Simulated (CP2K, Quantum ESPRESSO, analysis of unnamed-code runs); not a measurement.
**V_S in CdS (F-43m): how far do the levels depend on the basis and the functional? (CP2K)**

We place the charge-transition levels of V_S in CdS (F-43m) with atom-centred orbitals, then repeat the energies at other levels of method to see what holds. Model: a cell of 64 host atoms with 1 S taken out.

Main program and level: CP2K 2026.2; CP2K Gaussian and plane waves DFT, PBEsol, SR-DZVP basis, GTH potentials; charged supercells in a uniform background, point-charge correction with alignment at far sites; energies and band edges count from a defect-free reference that was run again at each level.

### Step 1. Set-up

The cell holds 63 atoms: 32 Cd and 31 S. Its edges and angles: a = 11.772 Å, b = 11.772 Å, c = 11.772 Å, α = 90.0°, β = 90.0°, γ = 90.0°. It derives from CdS (space group F-43m). Nearest the centre at fractional (0.376, 0.375, 0.625): Cd12 at 2.54 Å, Cd26 at 2.55 Å, Cd41 at 2.55 Å, Cd56 at 2.55 Å, S45 at 4.15 Å, S7 at 4.16 Å, S14 at 4.16 Å, S30 at 4.16 Å.

Screening for the image-charge correction: ε∞ = 7.56, ε0 = 11.23, from a response run on this crystal (DFPT, PBEsol, Quantum ESPRESSO) at that run's own cell.

The cell's shortest repeat is 11.8 Å.

The lattice is that of the generated start and is not relaxed at this level, so the cell is under some stress. The defect cells started from host positions that belonged to a slightly different cell and were relaxed from there (far atoms can keep part of that offset, which is not corrected); the defect-free reference was therefore run again, with its atoms relaxed in this cell from the symmetric sites after random displacements of about 0.02 Å, and all energies, band edges, site potentials and the largest displacements by state count from it. The distances above are those of the first positions.

### Step 2. Band edges

Levels are counted from the valence top, which comes from the defect-free supercell, zone centre alone; the energy of the host comes from the defect-free supercell at the defects' own k-points, so that the host's part of the sampling error cancels.

The reference run again (same program, basis, grids and k-point as the defect cells; input and log not shown here) gives a total energy of -48945.732 eV, 0.005 eV below the mismatched cell, a highest filled level at 3.016 eV and a lowest empty one at 3.898 eV on its own zero.

The gap at this level is 0.88 eV.

Test of the sampling: at the zone centre alone the host's energy lies 20 meV an atom above its value on a dense mesh of the primitive cell, both taken in plane waves, a warning that formation energies at this sampling may be off by tenths of an eV.

### Step 3. Relaxing each charge state

Each state starts from the atoms near the defect displaced at random, so that no symmetry of the ideal site is imposed. An odd electron count needs spin polarisation, and the total moment is held fixed to keep the state apart from its neighbours in spin. Basis functions without a nucleus stand at the vacant site, for electrons that may collect there. Charge −1 is shown in full.

Contents of defect.inp:

```
&GLOBAL
  PROJECT defect
  RUN_TYPE GEO_OPT
  PRINT_LEVEL LOW
&END GLOBAL
&FORCE_EVAL
  METHOD QS
  &DFT
    BASIS_SET_FILE_NAME BASIS_MOLOPT
    POTENTIAL_FILE_NAME GTH_POTENTIALS
    UKS T
    MULTIPLICITY 2
    CHARGE -1
    &MGRID
      CUTOFF 500
      REL_CUTOFF 45
      NGRIDS 5
    &END MGRID
    &QS
      METHOD GPW
      EPS_DEFAULT 1.0E-10
      EXTRAPOLATION USE_PREV_P
    &END QS
    &SCF
      SCF_GUESS ATOMIC
      EPS_SCF 1.0E-5
      MAX_SCF 150
      ADDED_MOS 16 16
      CHOLESKY OFF
      EPS_EIGVAL 1.0E-7
      &DIAGONALIZATION ON
        ALGORITHM STANDARD
      &END DIAGONALIZATION
      &MIXING ON
        METHOD BROYDEN_MIXING
        ALPHA 0.2
        BETA 1.5
        NBUFFER 8
      &END MIXING
      &SMEAR ON
        METHOD FERMI_DIRAC
        ELECTRONIC_TEMPERATURE [K] 116.045
        FIXED_MAGNETIC_MOMENT 1
      &END SMEAR
    &END SCF
    &XC
      &XC_FUNCTIONAL
        &GGA_X_PBE_SOL
        &END GGA_X_PBE_SOL
        &GGA_C_PBE_SOL
        &END GGA_C_PBE_SOL
      &END XC_FUNCTIONAL
    &END XC
    &PRINT
      &KPOINTS ON
      &END KPOINTS
      &MULLIKEN ON
        &EACH
          QS_SCF 0
          GEO_OPT 0
          CELL_OPT 0
          MD 0
        &END EACH
        ADD_LAST NUMERIC
      &END MULLIKEN
      &MO ON
        ENERGIES T
        OCCUPATION_NUMBERS T
        &EACH
          QS_SCF 0
          GEO_OPT 0
          CELL_OPT 0
          MD 0
        &END EACH
        ADD_LAST NUMERIC
      &END MO
      &E_DENSITY_CUBE ON
        STRIDE 2 2 2
        &EACH
          QS_SCF 0
          GEO_OPT 0
          CELL_OPT 0
          MD 0
        &END EACH
        ADD_LAST NUMERIC
      &END E_DENSITY_CUBE
      &V_HARTREE_CUBE ON
        STRIDE 2 2 2
        &EACH
          QS_SCF 0
          GEO_OPT 0
          CELL_OPT 0
          MD 0
        &END EACH
        ADD_LAST NUMERIC
      &END V_HARTREE_CUBE
    &END PRINT
  &END DFT
  &SUBSYS
    &CELL
      A 11.7718140000 0.0000000000 0.0000000000
      B 0.0000000000 11.7718140000 0.0000000000
      C 0.0000000000 0.0000000000 11.7718140000
      PERIODIC XYZ
    &END CELL
    &COORD
      Cd  0.0170386094 -0.0000553594 0.0033688281
      Cd  0.0159306094 2.9418246406 2.9519888281
      Cd  2.9490576094 0.0029946406 2.9520668281
      Cd  2.9385516094 2.9428196406 -0.0002821719
      S   1.4818446094 1.4722856406 1.4780948281
      S   1.4769684603 4.4495121842 4.4624582155
      S   4.4009249732 1.4580758063 4.4640536358
      S   4.4075916094 4.4101186406 1.4733248281
      Cd  0.0034936094 -0.0016043594 5.8841288281
      Cd  -0.0009293906 2.9453896406 8.8221218281
      Cd  2.9380796094 0.0012726406 8.8156188281
      Cd  2.8982289377 2.9613388852 5.8795371760
      S   1.5130408115 1.4837082963 7.3285641178
      S   1.4797446552 4.4647265902 10.2990927145
      S   4.4057328111 1.5069281891 10.2553788206
      Cd  0.0056866094 5.8823746406 0.0027488281
      Cd  0.0036256094 8.8252956406 2.9435448281
      Cd  2.9379986094 5.8822596406 2.9412558281
      Cd  2.9513616094 8.8255696406 0.0119928281
      S   1.4726646094 7.3555346406 1.4726298281
      S   1.4763896094 10.2907326406 4.4145468281
      S   4.3731395367 7.3443892675 4.3803993740
      S   4.4174306094 10.2980686406 1.4790998281
      Cd  -0.0030573906 5.8860566406 5.8907338281
      Cd  0.0066646094 8.8198306406 8.8290878281
      Cd  2.9103676252 5.8757041654 8.7977230931
      Cd  2.9481716094 8.8179896406 5.8811978281
      S   1.4338763144 7.3692411964 7.3277347276
      S   1.4813216094 10.2899376406 10.2953098281
      S   4.4560477455 7.3236687471 10.3042631814
      S   4.4159286094 10.2949956406 7.3484558281
      Cd  5.8793426094 0.0112146406 0.0054508281
      Cd  5.8803026094 2.9502016406 2.9498348281
      Cd  8.8245796094 0.0103806406 2.9373688281
      Cd  8.8326376094 2.9472176406 0.0058268281
      S   7.3504986094 1.4840366406 1.4732228281
      S   7.3577977566 4.3704552086 4.4046638554
      S   10.2955406094 1.4740116406 4.4146628281
      S   10.3055666094 4.4092456406 1.4788958281
      Cd  5.8863186094 0.0070856406 5.8825858281
      Cd  5.9071155955 2.8998459398 8.8135986518
      Cd  8.8271686094 0.0048456406 8.8302448281
      Cd  8.8205026094 2.9434286406 5.8831748281
      S   7.3892494415 1.4824471473 7.3236646570
      S   7.3532926979 4.4476165187 10.2628984332
      S   10.3015336094 1.4719296406 10.2993488281
      S   10.2867976094 4.4158506406 7.3565538281
      Cd  5.8823486094 5.8827046406 0.0100138281
      Cd  5.8892876094 8.8229056406 2.9400098281
      Cd  8.8317116094 5.8814056406 2.9422748281
      Cd  8.8267836094 8.8258456406 0.0046088281
      S   7.3597186094 7.3520966406 1.4736658281
      S   7.3543236094 10.2987986406 4.4087948281
      S   10.2948496094 7.3556816406 4.4144598281
      S   10.2981536094 10.2972236406 1.4725718281
      Cd  5.9360946162 5.8926026615 5.8791074321
      Cd  5.8836976094 8.8297886406 8.8274528281
      Cd  8.8141806094 5.8866656406 8.8254128281
      Cd  8.8275836094 8.8333546406 5.8786788281
      S   7.3335112445 7.3455982495 7.3922369261
      S   7.3522316094 10.2993036406 10.3005028281
      S   10.2930226094 7.3501946406 10.2951738281
      S   10.2970596094 10.2928066406 7.3595888281
      Sg 4.4209286094 4.4192296406 7.3585308281
    &END COORD
    &KIND Sg
      ELEMENT S
      BASIS_SET DZVP-MOLOPT-SR-GTH-q6
      GHOST T
    &END KIND
    &KIND Cd
      BASIS_SET DZVP-MOLOPT-SR-GTH-q12
      POTENTIAL GTH-PBE-q12
    &END KIND
    &KIND S
      BASIS_SET DZVP-MOLOPT-SR-GTH-q6
      POTENTIAL GTH-PBE-q6
    &END KIND
    &PRINT
      &ATOMIC_COORDINATES ON
      &END ATOMIC_COORDINATES
      &CELL ON
      &END CELL
    &END PRINT
  &END SUBSYS
  &PRINT
    &FORCES ON
    &END FORCES
  &END PRINT
&END FORCE_EVAL
&MOTION
  &GEO_OPT
    OPTIMIZER BFGS
    MAX_ITER 80
    MAX_FORCE [eV*angstrom^-1] 0.04
    RMS_FORCE [eV*angstrom^-1] 0.04
    MAX_DR 5.0E-2
    RMS_DR 3.0E-2
  &END GEO_OPT
  &CONSTRAINT
    &FIXED_ATOMS
      LIST 64
    &END FIXED_ATOMS
  &END CONSTRAINT
  &PRINT
    &TRAJECTORY ON
    &END TRAJECTORY
    &CELL ON
    &END CELL
    &FORCES ON
    &END FORCES
    &RESTART OFF
    &END RESTART
    &RESTART_HISTORY OFF
    &END RESTART_HISTORY
  &END PRINT
&END MOTION
```

Command:

```sh
$ OMP_NUM_THREADS=1 cp2k.psmp -i defect.inp -o defect.out
```

Numbers of over 12 decimals in the logs are rounded to 6 here.

What it wrote:

```text
CP2K| version string:                                       CP2K version 2026.2
 CP2K| Input file name                                                defect.inp

[...]
GLOBAL| Basis set file name                                        BASIS_MOLOPT
 GLOBAL| Potential file name                                      GTH_POTENTIALS
[...]
GLOBAL| Project name                                                     defect
 GLOBAL| Run type                                                        GEO_OPT
[...]
GLOBAL| Total number of message passing processes                             1
 GLOBAL| Number of threads for this process                                    1
[...]
CELL| Volume [angstrom^3]:                                          1631.286245
 CELL| Vector a [angstrom]:      11.772     0.000     0.000   |a| =    11.771814
 CELL| Vector b [angstrom]:       0.000    11.772     0.000   |b| =    11.771814
 CELL| Vector c [angstrom]:       0.000     0.000    11.772   |c| =    11.771814
 CELL| Angle (b,c), alpha [degree]:                                    90.000000
 CELL| Angle (a,c), beta  [degree]:                                    90.000000
 CELL| Angle (a,b), gamma [degree]:                                    90.000000
 CELL| Numerically orthorhombic:                                             YES
 CELL| Periodicity                                                           XYZ

[...]
TOTAL NUMBERS AND MAXIMUM NUMBERS

  Total number of            - Atomic kinds:                                   3
                             - Atoms:                                         64
                             - Shell sets:                                    64
                             - Shells:                                       384
                             - Primitive Cartesian functions:                288
                             - Cartesian basis functions:                   1408
                             - Spherical basis functions:                   1216

  Maximum angular momentum of- Orbital basis functions:                        3
                             - Local part of the GTH pseudopotential:          0
                             - Non-local part of the GTH pseudopotential:      4

 MODULE QUICKSTEP: ATOMIC COORDINATES IN ANGSTROM

   Atom Kind Element         X             Y             Z       Z(eff)     Mass
[... as in the input ...]

 SCF PARAMETERS         Density guess:                                    ATOMIC
                        --------------------------------------------------------
                        max_scf:                                             150
                        max_scf_history:                                       0
                        max_diis:                                              4
                        --------------------------------------------------------
                        eps_scf:                                        1.00E-05
                        eps_scf_history:                                0.00E+00
                        eps_diis:                                       1.00E-01
                        eps_eigval:                                     1.00E-07
                        --------------------------------------------------------
                        level_shift [a.u.]:                             0.000000
                        added MOs                                        16   16
                        --------------------------------------------------------
                        Mixing method:                            BROYDEN_MIXING
                                                charge density mixing in g-space
                        --------------------------------------------------------
                        Smear method:                                FERMI_DIRAC
                        Electronic temperature [K]:                        116.0
                        Electronic temperature [a.u.]:                  3.67E-04
                        Accuracy threshold:                             1.00E-10
                        Fixed magnetic moment set to:                        1.0
                        --------------------------------------------------------
                        No outer SCF

 BFGS| Use rational function optimization for step estimation:                NO
 BFGS| Use model Hessian for initial guess:                                  YES
 BFGS| Restart Hessian:                                                       NO
 BFGS| Trust radius:                                                       0.472

[...]
***                     STARTING GEOMETRY OPTIMIZATION                      ***
 ***                                   BFGS                                  ***
[...]
Extrapolation method: initial_guess

 Spin 1

 Number of electrons:                                                        286
 Number of occupied orbitals:                                                286
 Number of molecular orbitals:                                               302

 Spin 2

 Number of electrons:                                                        285
 Number of occupied orbitals:                                                285
[...]
***                    GEOMETRY OPTIMIZATION COMPLETED                      ***
[...]
write_final_structure: Optimization converged, writing XYZ file gladly:
  defect-FINAL-1_7.xyz

 write_final_structure: Optimization converged, writing CIF file gladly:
  defect-FINAL-1_7.cif

 write_final_structure: Done!

                    Reevaluating energy at the minimum

 Extrapolation method: previous_p

 Spin 1

 Number of electrons:                                                        286
 Number of occupied orbitals:                                                286
 Number of molecular orbitals:                                               302

 Spin 2

 Number of electrons:                                                        285
 Number of occupied orbitals:                                                285
 Number of molecular orbitals:                                               301

 Number of orbital functions:                                               1216
 Number of independent orbital functions:                                   1216

 SCF WAVEFUNCTION OPTIMIZATION

  Step     Update method    Convergence         Total energy    Change
  ------------------------------------------------------------------------------
     1 Broy./Diag. 0.20E+00     0.00002502     -1788.3129901982 -1.79E+03
     2 Broy./Diag. 0.20E+00     0.00000310     -1788.3133812296 -3.91E-04

  *** SCF run converged in     2 steps ***

  Electronic density on regular grids:       -570.9999999968        0.0000000032
  Core density on regular grids:              569.9999999337       -0.0000000663
  Total charge density on r-space grids:       -1.0000000631
  Total charge density g-space grids:          -1.0000000631

  Overlap energy of the core charge distribution:               4.74057e-09
  Self energy of the core charge distribution:              -3113.007616
  Core Hamiltonian energy:                                    936.727134
  Hartree energy:                                             666.293138
  Exchange-correlation energy:                               -278.326037
  Electronic entropic energy:                                  -0.000000
  Fermi energy:                                                 0.160135

  Total energy:                                             -1788.313381
  Total energy (extrapolated to T->0):                      -1788.313381

 MO| ALPHA EIGENVALUES AND OCCUPATION NUMBERS
 MO|
 MO|  Index      Eigenvalue [a.u.]        Eigenvalue [eV]             Occupation
 [... lower levels ...]
 MO|    277               0.080819               2.199200               1.000000
 MO|    278               0.080866               2.200471               1.000000
 MO|    279               0.081069               2.205994               1.000000
 MO|    280               0.081199               2.209541               1.000000
 MO|    281               0.081241               2.210692               1.000000
 MO|    282               0.081931               2.229467               1.000000
 MO|    283               0.103921               2.827844               1.000000
 MO|    284               0.103936               2.828255               1.000000
 MO|    285               0.103943               2.828440               1.000000
 MO|    286               0.152030               4.136933               1.000000
[...]
MO| Sum:                                                             286.000000
 MO| E(Fermi):            0.178010 a.u.          4.843891 eV
 MO| Band gap:            0.037528 a.u.          1.021186 eV

 MO| BETA EIGENVALUES AND OCCUPATION NUMBERS
 MO|
 MO|  Index      Eigenvalue [a.u.]        Eigenvalue [eV]             Occupation
 [... lower levels ...]
[...]
MO|    297               0.229537               6.246009               0.000000
 MO|    298               0.234364               6.377363               0.000000
 MO|    299               0.240457               6.543161               0.000000
 MO|    300               0.240690               6.549511               0.000000
 MO|    301               0.240812               6.552835               0.000000
 MO| Sum:                                                             285.000000
 MO| E(Fermi):            0.142259 a.u.          3.871072 eV
 MO| Band gap:            0.049530 a.u.          1.347767 eV

  Integrated spin density:                                          1.0000000000
  Integrated absolute spin density:                                 1.0797146732

 The sum of alpha and beta density is written in Cube    file format to the file:

 defect-ELECTRON_DENSITY-1_7.cube

 The spin density is written in Cube    file format to the file:

 defect-SPIN_DENSITY-1_7.cube

 !-----------------------------------------------------------------------------!
                     Mulliken Population Analysis

 #  Atom  Element  Kind  Atomic population (alpha,beta) Net charge  Spin moment
       1     Cd       1         5.861844     5.823744     0.314412     0.038100
       2     Cd       1         5.853554     5.828388     0.318057     0.025166
       3     Cd       1         5.853467     5.828202     0.318331     0.025265
       4     Cd       1         5.874790     5.837290     0.287920     0.037501
       5     S        2         3.169241     3.173987    -0.343228    -0.004746
       6     S        2         3.160437     3.155676    -0.316113     0.004761
       7     S        2         3.160568     3.156328    -0.316895     0.004240
       8     S        2         3.162354     3.168298    -0.330651    -0.005944
       9     Cd       1         5.853841     5.828774     0.317386     0.025067
      10     Cd       1         5.874834     5.837399     0.287767     0.037436
[...]
60     S        2         3.161022     3.157033    -0.318056     0.003989
      61     S        2         3.169180     3.173972    -0.343151    -0.004792
      62     S        2         3.169251     3.174027    -0.343278    -0.004776
      63     S        2         3.165509     3.169597    -0.335106    -0.004088
      64     S        3         0.097889     0.069571    -0.167460     0.028318
 # Total charge and spin      286.000000   285.000000    -1.000000     1.000000

 !-----------------------------------------------------------------------------!

 ENERGY| Total FORCE_EVAL ( QS ) energy [hartree]          -1788.313381
```

Wall time 39 min (1 thread of Arm Neoverse V2, shared host); peak memory 4.6 GiB.

The trajectory file begins after the first move, so step 0 below is not the start; the moves count from the displaced start. The last entry is the final structure solved once more.

[end of part 1 of 2]

[Logs are printed without paths, hosts, clocks, repeated set-up lines and the standing remarks that a program may print on its own settings, such as how far it seeks lower states.]

[Hosts, paths, dates, database ids (printed as entryN), source tags and the programs' standing remarks are cut or masked in the printed files.]

[For some hosts the program warned that the k-mesh of the response run may be too coarse for force constants and the static dielectric constant; such warnings are not shown here.]

[Charge tables in the logs are Mulliken or Hirshfeld populations, whose sizes and signs can differ; where basis functions stand at a vacancy, SIESTA counts their charge against the missing atom's valence.]

[In relaxation paths of CP2K, step 0 can be the structure after the first move, since the trajectory file begins there, and the last row can be the final structure solved once more.]

[This study's Quantum ESPRESSO runs used version 7.5.]
